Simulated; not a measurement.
# Meshes and cutoff for the phonons of MgO (P-6m2), part 3 of 3

Wanted: convergence of the phonons of MgO (P-6m2) against cost.

DFT PBEsol, scalar-relativistic, plane waves, PAW; PAW set soft_1.

So far. Step 9 (Another k mesh, k-mesh 18×18×12, q mesh 2×2×2): The highest optical mode at the zone centre (no LO-TO term) is 337.1 cm⁻¹, +0.0 cm⁻¹ against the base run. The relaxed cell has a = 2.909, c = 2.658 Å (conventional setting).

### 11. Another cutoff, cutoff 230 eV, k-mesh 18×18×12

The cutoff is set to 230 eV on a small fixed q mesh.

Contents of input.yaml:

```yaml
crystal:
  lattice:
    - [2.9093904362, 0.0, 0.0]
    - [-1.4546952181, 2.5196060273, 0.0]
    - [0.0, 0.0, 2.6575389814]
  atoms:
    - { symbol: Mg, position: [0.0, 0.0, 0.0] }
    - { symbol: O, position: [0.3333333333, 0.6666666667, 0.5] }
kpoints:
  mp_grid: { grid: [18, 18, 12] }
hamiltonian:
  xc: pbesol
  pseudopotentials: { kind: paw, paw: { folder: soft_1 }, xc_functional: pbe }
scf:
  occupations: { method: fixed }
output:
  eigenvalues: true
phonons:
  method: dfpt
  qmesh: [2, 2, 2]
  temperatures: { t_max: 1000, t_step: 50 }
  qpath:
    path:
      - [[0.0, 0.0, 0.0], [0.5, 0.0, 0.0], [0.33333333, 0.33333333, 0.0], [0.0, 0.0, 0.0], [0.0, 0.0, 0.5], [0.5, 0.0, 0.5], [0.33333333, 0.33333333, 0.5], [0.0, 0.0, 0.5]]
      - [[0.5, 0.0, 0.5], [0.5, 0.0, 0.0]]
      - [[0.33333333, 0.33333333, 0.5], [0.33333333, 0.33333333, 0.0]]
    npoints: 10
basis:
  ecutwfc: 230
```

The run is started by

```
dft run input.yaml --threads 4 --pin off --max-ram 10240MiB --backend cpu --events-out ev --progress --plain --runs-dir out
```

Numbers of over 12 decimals in the logs are rounded to 6 here.

The program printed:

```text
[...]
Crystal: 2 atoms, lattice volume = 19.481 Å³
Basis set: ecut = 230 eV, 151 PW (Γ), exchange–correlation on 30×30×30 points (8 copies of the dense FFT grid, shifted against one another)
Bands: 12, of which v1, the nominal top of the filled ones, is band 8 counted from 1 (7 counted from 0)
Symmetry: 12 space group operations
k-points: 259 of 3888 (time reversal used)
[...]
SCF iter   1: F=—  HF=-2472.202207 eV  |F-HF|=—  |Δ(HF+E_count)|=         —  Δρ=1.11e-1  dr2=9.85e-1  ethr=3.10e-3  ⟨swp⟩=4.0  Hψ=16610  notcnv=0  defer=331
[...]
SCF iter   8: F=-2471.998045 eV  HF=-2471.998045 eV  |F-HF|=4.55e-13  |Δ(HF+E_count)|=   1.34e-9  Δρ=2.25e-7  dr2=6.89e-12  ethr=1.00e-12  ⟨swp⟩=5.5  Hψ=17418  notcnv=0
SCF 1 converged in 8 iterations: F = -2471.998045 eV  dr2 = 6.89e-12
[...]
k-points: 1037 of 3888 (irreducible under 2 space group operations, time reversal used)
[...]
SCF iter   2: F=-2471.998045 eV  HF=-2471.998045 eV  |F-HF|=4.55e-13  |Δ(HF+E_count)|=  8.30e-10  Δρ=8.97e-8  dr2=1.14e-12  ethr=1.00e-12  ⟨swp⟩=5.8  Hψ=46541  notcnv=0
SCF 2 converged in 2 iterations: F = -2471.998045 eV  dr2 = 1.14e-12
[...]
SCF converged after 8 iterations
Free energy (F): -2471.998045 eV
[...]
Internal energy: -2471.998045 eV  (E = F + TS)
E sigma→0 (E₀):  -2471.998045 eV
Fermi energy:    8.199140 eV
[...]
--- Band table (eV; the first three rows and the last of 259) ---
  k-point 0: bands = [... 4 lower, -9.8260, 7.6052, 7.6052, 7.6762, 11.0254, 19.9516, 23.8512, 23.8512]
  k-point 1: bands = [... 4 lower, -9.7607, 7.1125, 7.6418, 7.6418, 11.4721, 20.0407, 23.9423, 23.9423]
  k-point 2: bands = [... 4 lower, -9.5743, 6.0420, 7.5954, 7.5954, 12.4179, 20.1518, 24.1989, 24.1989]
  k-point 258: bands = [... 4 lower, -7.9007, 4.5537, 5.5286, 5.5374, 14.3760, 18.8220, 21.8073, 22.9299]
[...]
ASR residual: 4.257e-4 → 0.000e0 eV/Å²; symmetrization residual: 2.757e-6 eV/Å²
  ASR residual per site (eV/Å²): 4.26e-4 2.10e-4
  Γ frequencies (cm⁻¹): 0.00 0.00 0.00 296.10 296.10 305.82
[...]
ε∞ (high-frequency dielectric tensor):
        3.512589     0.000000     0.000000
        0.000000     3.512589     0.000000
        0.000000     0.000000     3.602870
[...]
Born effective charges Z* (e; rows j = field, columns β = displacement):
    site 0:
         1.98924    0.00000    0.00000
         0.00000    1.98924    0.00000
         0.00000    0.00000    2.10147
    site 1:
        -1.98924    0.00000    0.00000
         0.00000   -1.98924    0.00000
         0.00000    0.00000   -2.10147
  Z* charge neutrality: 9.049e-6 e pre-enforcement
[...]
optical modes at Γ without the LO–TO term, one row a degenerate level:
      ω (cm⁻¹)  modes    IR ((D/Å)²/amu)
        296.10      2            18.9245
        305.82      1            10.5601
  optical modes at Γ + LO–TO along q̂ = [1.0000, 0.0000, 0.0000]:
      ω (cm⁻¹)  modes    IR ((D/Å)²/amu)
        296.10      1             9.4623
        305.82      1            10.5601
        618.55      1             9.4623
  optical modes at Γ + LO–TO along q̂ = [0.0000, 1.0000, 0.0000]:
      ω (cm⁻¹)  modes    IR ((D/Å)²/amu)
        296.10      1             9.4623
        305.82      1            10.5601
        618.55      1             9.4623
  optical modes at Γ + LO–TO along q̂ = [0.0000, 0.0000, 1.0000]:
      ω (cm⁻¹)  modes    IR ((D/Å)²/amu)
        296.10      2            18.9245
        643.76      1            10.5601
--- Phonons (arbitrary-q DFPT): 4 irreducible q on the 2×2×2 mesh ---
[...]
interpolated dispersion: 94 rows × 6 modes
[...]
```

Run time: 38 s. Hardware: 4 threads of Arm Neoverse V1, shared host; peak memory 0.55 GiB; 2.4 min of CPU time.

The run finished; it serves as a test, and its numbers are not taken as the result.

### 12. Another cutoff, cutoff 290 eV, k-mesh 18×18×12

The cutoff is set to 290 eV on a small fixed q mesh.

Changes to input.yaml since step 11:

```diff
@@ -28,2 +28,2 @@
 basis:
-  ecutwfc: 230
+  ecutwfc: 290
```

The program printed:

```text
[...]
Crystal: 2 atoms, lattice volume = 19.481 Å³
Basis set: ecut = 290 eV, 217 PW (Γ), exchange–correlation on 36×36×30 points (8 copies of the dense FFT grid, shifted against one another)
Bands: 12, of which v1, the nominal top of the filled ones, is band 8 counted from 1 (7 counted from 0)
Symmetry: 12 space group operations
k-points: 259 of 3888 (time reversal used)
[...]
SCF iter   1: F=—  HF=-2474.750349 eV  |F-HF|=—  |Δ(HF+E_count)|=         —  Δρ=7.73e-2  dr2=5.89e-1  ethr=3.10e-3  ⟨swp⟩=4.2  Hψ=16959  notcnv=0  defer=357
[...]
SCF iter   8: F=-2474.675487 eV  HF=-2474.675487 eV  |F-HF|=4.55e-13  |Δ(HF+E_count)|=  2.95e-10  Δρ=1.34e-7  dr2=2.11e-12  ethr=1.00e-12  ⟨swp⟩=5.2  Hψ=17750  notcnv=0
SCF 1 converged in 8 iterations: F = -2474.675487 eV  dr2 = 2.11e-12
[...]
k-points: 1037 of 3888 (irreducible under 2 space group operations, time reversal used)
[...]
SCF iter   1: F=—  HF=-2474.675487 eV  |F-HF|=—  |Δ(HF+E_count)|=         —  Δρ=1.80e-7  dr2=3.29e-12  ethr=9.46e-9  ⟨swp⟩=3.6  Hψ=102718  notcnv=0  defer=2062
eigensolver tolerance schedule: the retry pair's looser diagonalisation over-reported the residual by 460516.52 of it (diagonalisation noise at an unbounded share of the residual, at the tolerance the schedule requests for it); recorded, not acted on — ethr = c·dr2/N_el stays at c = 1.0e-1
[...]
SCF iter   2: F=-2474.675487 eV  HF=-2474.675487 eV  |F-HF|=0.00e0  |Δ(HF+E_count)|=  3.37e-10  Δρ=1.23e-7  dr2=1.14e-12  ethr=1.00e-12  ⟨swp⟩=6.1  Hψ=49862  notcnv=0
SCF 2 converged in 2 iterations: F = -2474.675487 eV  dr2 = 1.14e-12
[...]
SCF converged after 8 iterations
Free energy (F): -2474.675487 eV
[...]
Internal energy: -2474.675487 eV  (E = F + TS)
E sigma→0 (E₀):  -2474.675487 eV
Fermi energy:    8.094555 eV
[...]
--- Band table (eV; the first three rows and the last of 259) ---
  k-point 0: bands = [... 4 lower, -9.5132, 7.4810, 7.4810, 7.6044, 11.1537, 19.8801, 23.8036, 23.8036]
  k-point 1: bands = [... 4 lower, -9.4452, 7.0663, 7.5220, 7.5220, 11.5931, 19.9700, 23.8919, 23.8919]
  k-point 2: bands = [... 4 lower, -9.2552, 5.8753, 7.5936, 7.5936, 12.4725, 20.0463, 24.1485, 24.1485]
  k-point 258: bands = [... 4 lower, -7.5090, 4.4517, 5.4969, 5.5053, 14.3543, 18.7808, 21.7177, 22.8810]
[...]
ASR residual: 1.101e-4 → 0.000e0 eV/Å²; symmetrization residual: 3.854e-6 eV/Å²
  ASR residual per site (eV/Å²): 6.86e-5 1.10e-4
  Γ frequencies (cm⁻¹): 0.00 0.00 0.00 328.38 328.38 339.02
[...]
ε∞ (high-frequency dielectric tensor):
        3.464407     0.000000     0.000000
        0.000000     3.464407     0.000000
        0.000000     0.000000     3.525914
[...]
Born effective charges Z* (e; rows j = field, columns β = displacement):
    site 0:
         1.98119    0.00000    0.00000
         0.00000    1.98119    0.00000
         0.00000    0.00000    2.10210
    site 1:
        -1.98119    0.00000    0.00000
         0.00000   -1.98119    0.00000
         0.00000    0.00000   -2.10210
  Z* charge neutrality: 1.077e-5 e pre-enforcement
[...]
optical modes at Γ without the LO–TO term, one row a degenerate level:
      ω (cm⁻¹)  modes    IR ((D/Å)²/amu)
        328.38      2            18.7718
        339.02      1            10.5664
  optical modes at Γ + LO–TO along q̂ = [1.0000, 0.0000, 0.0000]:
      ω (cm⁻¹)  modes    IR ((D/Å)²/amu)
        328.38      1             9.3859
        339.02      1            10.5664
        635.96      1             9.3859
  optical modes at Γ + LO–TO along q̂ = [0.0000, 1.0000, 0.0000]:
      ω (cm⁻¹)  modes    IR ((D/Å)²/amu)
        328.38      1             9.3859
        339.02      1            10.5664
        635.96      1             9.3859
  optical modes at Γ + LO–TO along q̂ = [0.0000, 0.0000, 1.0000]:
      ω (cm⁻¹)  modes    IR ((D/Å)²/amu)
        328.38      2            18.7718
        665.61      1            10.5664
--- Phonons (arbitrary-q DFPT): 4 irreducible q on the 2×2×2 mesh ---
[...]
interpolated dispersion: 94 rows × 6 modes
[...]
```

It took 48 s on 4 threads; peak memory 0.64 GiB.

The run finished; it serves as a test, and its numbers are not taken as the result.

### 13. Another cutoff, cutoff 360 eV, k-mesh 18×18×12

The cutoff is set to 360 eV on a small fixed q mesh.

Changes to input.yaml since step 12:

```diff
@@ -28,2 +28,2 @@
 basis:
-  ecutwfc: 290
+  ecutwfc: 360
```

The program printed:

```text
[...]
Crystal: 2 atoms, lattice volume = 19.481 Å³
Basis set: ecut = 360 eV, 303 PW (Γ), exchange–correlation on 40×40×36 points (8 copies of the dense FFT grid, shifted against one another)
Bands: 12, of which v1, the nominal top of the filled ones, is band 8 counted from 1 (7 counted from 0)
Symmetry: 12 space group operations
k-points: 259 of 3888 (time reversal used)
[...]
ω (cm⁻¹)  modes    IR ((D/Å)²/amu)
[...]
340.08      1            10.5495
        638.36      1             9.4006
  optical modes at Γ + LO–TO along q̂ = [0.0000, 0.0000, 1.0000]:
      ω (cm⁻¹)  modes    IR ((D/Å)²/amu)
        329.77      2            18.8011
        666.42      1            10.5495
--- Phonons (arbitrary-q DFPT): 4 irreducible q on the 2×2×2 mesh ---
[...]
interpolated dispersion: 94 rows × 6 modes
[...]
[key lines of the parts left out:]
SCF converged after 8 iterations
Free energy (F): -2475.150223 eV
Fermi energy:    8.056543 eV
```

Elapsed: 60 s, on 4 threads; peak memory 0.79 GiB; 3.9 min of CPU time.

The highest optical mode at the zone centre (no LO-TO term) is 340.1 cm⁻¹, +3.0 cm⁻¹ against the base run.

### 14. Another cutoff, cutoff 550 eV, k-mesh 18×18×12

The cutoff is set to 550 eV on a small fixed q mesh.

Changes to input.yaml since step 13:

```diff
@@ -28,2 +28,2 @@
 basis:
-  ecutwfc: 360
+  ecutwfc: 550
```

The program printed:

```text
[...]
Crystal: 2 atoms, lattice volume = 19.481 Å³
Basis set: ecut = 550 eV, 575 PW (Γ), exchange–correlation on 48×48×48 points (8 copies of the dense FFT grid, shifted against one another)
Bands: 12, of which v1, the nominal top of the filled ones, is band 8 counted from 1 (7 counted from 0)
Symmetry: 12 space group operations
k-points: 259 of 3888 (time reversal used)
[...]
ω (cm⁻¹)  modes    IR ((D/Å)²/amu)
[...]
337.15      1            10.5583
        637.24      1             9.4032
  optical modes at Γ + LO–TO along q̂ = [0.0000, 0.0000, 1.0000]:
      ω (cm⁻¹)  modes    IR ((D/Å)²/amu)
        327.51      2            18.8064
        665.22      1            10.5583
--- Phonons (arbitrary-q DFPT): 4 irreducible q on the 2×2×2 mesh ---
[...]
interpolated dispersion: 94 rows × 6 modes
[...]
[key lines of the parts left out:]
SCF converged after 8 iterations
Free energy (F): -2475.194948 eV
Fermi energy:    8.057460 eV
```

The job ended after 1.7 min (4 threads; peak memory 1.2 GiB; 6.7 min of CPU time).

The highest optical mode at the zone centre (no LO-TO term) is 337.1 cm⁻¹, +0.1 cm⁻¹ against the base run.

### 15. Outcome

| Quantity | Value |
| --- | --- |
| highest optical mode at the zone centre (no LO-TO term), k-mesh 6×6×4 | 337 cm⁻¹ |
| highest optical mode at the zone centre (no LO-TO term), k-mesh 8×8×6 | 337 cm⁻¹ |
| highest optical mode at the zone centre (no LO-TO term), k-mesh 14×14×8 | 337 cm⁻¹ |
| highest optical mode at the zone centre (no LO-TO term), k-mesh 18×18×12 | 337 cm⁻¹ |
| highest optical mode at the zone centre (no LO-TO term), cutoff 170 eV | 546 cm⁻¹ |
| highest optical mode at the zone centre (no LO-TO term), cutoff 230 eV | 306 cm⁻¹ |
| highest optical mode at the zone centre (no LO-TO term), cutoff 290 eV | 339 cm⁻¹ |
| highest optical mode at the zone centre (no LO-TO term), cutoff 360 eV | 340 cm⁻¹ |
| highest optical mode at the zone centre (no LO-TO term), cutoff 550 eV | 337 cm⁻¹ |

**Reading.** Over the whole q mesh series, coarse runs included, the lowest frequency on the path runs from -7.5 to 0.0 cm⁻¹; from 3×3×3 on it stays within 0.1 cm⁻¹ of the finest run (4×4×4), against a tolerance of 1.0. The k mesh changes along this series too, so part of the change is its. Over the whole k mesh series, coarse runs included, the lowest mode on the q mesh (acoustic modes at Γ apart) runs from 103.7 to 106.0 cm⁻¹; from 8×8×6 on all solved modes stay within 2.0 cm⁻¹ of the finest run (18×18×12), against a tolerance of 5.9. Over the whole cutoff series, coarse runs included, the lowest mode on the q mesh (acoustic modes at Γ apart) runs from -86.7 to 224.8 cm⁻¹; from 360 eV on all solved modes stay within 3.5 cm⁻¹ of the finest run (550 eV), against a tolerance of 5.9. All runs share the cell relaxed at the base settings, which is not exactly at rest under another k mesh or cutoff. The program warns that the interpolation holds no quadrupole term, so branches close to Γ can be off in this crystal. The PAW files were made for PBE and serve the other functionals too. These are harmonic frequencies at zero temperature: anharmonic shifts, linewidths and thermal expansion are left out.

[Logs are printed without paths, hosts, clocks, repeated set-up lines and the standing remarks that a program may print on its own settings, such as how far it seeks lower states.]

[Hosts, paths, dates, database ids (printed as entryN), source tags and the programs' standing remarks are cut or masked in the printed files.]
